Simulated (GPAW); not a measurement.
Consider VF3 (P-1).

```xyz
8
Lattice="5.0520 0.0000 0.0000 2.4922 4.4022 0.0000 2.4816 1.4412 4.4587" Properties=species:S:1:pos:R:3 pbc="T T T"
V     0.0000    0.0000    0.0000
V     5.0129    2.9217    2.2293
F     4.4164    1.4904    1.0976
F     3.4430    2.7089    3.3388
F     4.0311    4.2190    1.1270
F     5.6093    4.3530    3.3611
F     6.5827    3.1346    1.1199
F     5.9946    1.6245    3.3317
```

Absorber: atom 1, with 2 F at 1.92 Å, 2 F at 1.95 Å and 2 F at 1.96 Å (octahedral, site symmetry -1). Method: GPAW, LDA + U (V 3 eV), full core hole (charged cell), 8-atom cell with 5.1 Å between holes, 3×3×3 k points, dipole transitions, Gaussian full width 1.01 eV up to 4 eV, rising linearly to 3.5 eV at 25 eV.

Question: What does the V K edge look like?

Main maxima up to 30 eV above the zero (height): 4.6 eV (0.23), 19.6 eV (3.88) and 23.7 eV (2.92). A K edge sees empty p states. The first eV above the zero hold little dipole weight, as the lowest empty bands are of d character; the main edge, of 4p character, rises through 0.6 near 12 eV above the zero. 

The V K spectrum (energy from the lowest empty level; intensity scaled to a mean of 1 over the first 20 eV; polarised curves are means over the symmetry-equivalent atoms):

| E (eV) | isotropic | ε ∥ x | ε ∥ y | ε ∥ z |
| --- | --- | --- | --- | --- |
| -2.0 | 0.00 | 0.00 | 0.00 | 0.00 |
| -1.0 | 0.00 | 0.00 | 0.00 | 0.00 |
| 0.0 | 0.01 | 0.01 | 0.01 | 0.01 |
| 1.0 | 0.01 | 0.01 | 0.01 | 0.01 |
| 2.0 | 0.03 | 0.03 | 0.03 | 0.04 |
| 3.0 | 0.05 | 0.05 | 0.05 | 0.04 |
| 4.0 | 0.17 | 0.20 | 0.18 | 0.14 |
| 5.0 | 0.19 | 0.21 | 0.21 | 0.15 |
| 6.0 | 0.03 | 0.03 | 0.03 | 0.02 |
| 7.0 | 0.01 | 0.01 | 0.02 | 0.01 |
| 8.0 | 0.02 | 0.02 | 0.02 | 0.02 |
| 9.0 | 0.09 | 0.09 | 0.09 | 0.09 |
| 10.0 | 0.18 | 0.18 | 0.17 | 0.20 |
| 11.0 | 0.46 | 0.44 | 0.42 | 0.52 |
| 12.0 | 0.75 | 0.72 | 0.73 | 0.80 |
| 13.0 | 1.15 | 1.06 | 1.11 | 1.29 |
| 14.0 | 1.56 | 1.50 | 1.59 | 1.58 |
| 15.0 | 1.66 | 1.73 | 1.88 | 1.37 |
| 16.0 | 2.05 | 2.14 | 2.38 | 1.64 |
| 17.0 | 2.69 | 2.72 | 2.96 | 2.39 |
| 18.0 | 3.27 | 3.17 | 3.32 | 3.30 |
| 19.0 | 3.77 | 3.46 | 3.57 | 4.29 |
| 20.0 | 3.82 | 3.36 | 3.47 | 4.63 |
| 21.0 | 3.30 | 2.88 | 3.02 | 4.01 |
| 22.0 | 2.88 | 2.64 | 2.82 | 3.18 |
| 23.0 | 2.87 | 2.96 | 3.12 | 2.53 |
| 24.0 | 2.91 | 3.33 | 3.38 | 2.02 |
| 25.0 | 2.65 | 3.15 | 3.08 | 1.71 |
| 26.0 | 2.24 | 2.57 | 2.44 | 1.72 |
| 27.0 | 1.97 | 2.06 | 1.94 | 1.91 |
| 28.0 | 1.80 | 1.74 | 1.69 | 1.97 |
| 29.0 | 1.66 | 1.57 | 1.57 | 1.83 |
| 30.0 | 1.57 | 1.50 | 1.50 | 1.70 |
| 31.0 | 1.52 | 1.49 | 1.42 | 1.65 |
| 32.0 | 1.45 | 1.43 | 1.32 | 1.59 |

The hole lies in one spin channel, while the script sums the empty states of both and takes the lower zero; where the two channels are split, this blurs and shifts the curve. Quadrupole 1s→3d transitions, which feed the pre-edge, are not in the dipole spectrum. The crystal has 2 inequivalent V sites and not all are shown here, while a measurement adds them all. The spins start antiferromagnetically in a simple order, which needn't be the measured one; gap and edge can depend on it. The holes are only 5.1 Å apart, so the shape is probably not converged with cell size; no larger cell was run here. The mesh is coarse (0.50 Å⁻¹ between points), so small maxima may be mesh ripples. Lifetime broadening is put in by hand, and intensities beyond about 20 eV depend on it and on the partial waves. The structure is a computed Materials Project entry and may be a hypothetical form.

Measured cost of the runs behind these results (GPAW, LDA+U, spin-polarised, VF3, 8 atoms, cutoff 500 eV), all on 4 MPI ranks of Intel Xeon Platinum 8375C at 2.90GHz (Ice Lake), shared host:

| run | k-mesh | spectrum's k-mesh | empty bands | core hole | wall time |
| --- | --- | --- | --- | --- | --- |
| SCF | 4×3×3 | – | – | – | 98 s |
| core-level spectrum | 3×3×3 | 3×3×3 | 72 | FCH | 63 s |

[Banner, clock and machine lines of the logs are left out without a mark of their own.]

[Logs are printed without paths, hosts, clocks, repeated set-up lines and the standing remarks that a program may print on its own settings, such as how far it seeks lower states.]

[Hosts, paths, dates, database ids (printed as entryN), source tags and the programs' standing remarks are cut or masked in the printed files.]

[Lists of maxima count a maximum above −3 eV only where it reaches 4 % of the highest in the window and stands out from its surroundings by 2 % of it (1.5 % where it reaches 55 %); shoulders and weaker maxima are passed over, and of the rest the first, up to two pre-edge ones and the few strongest are named.]
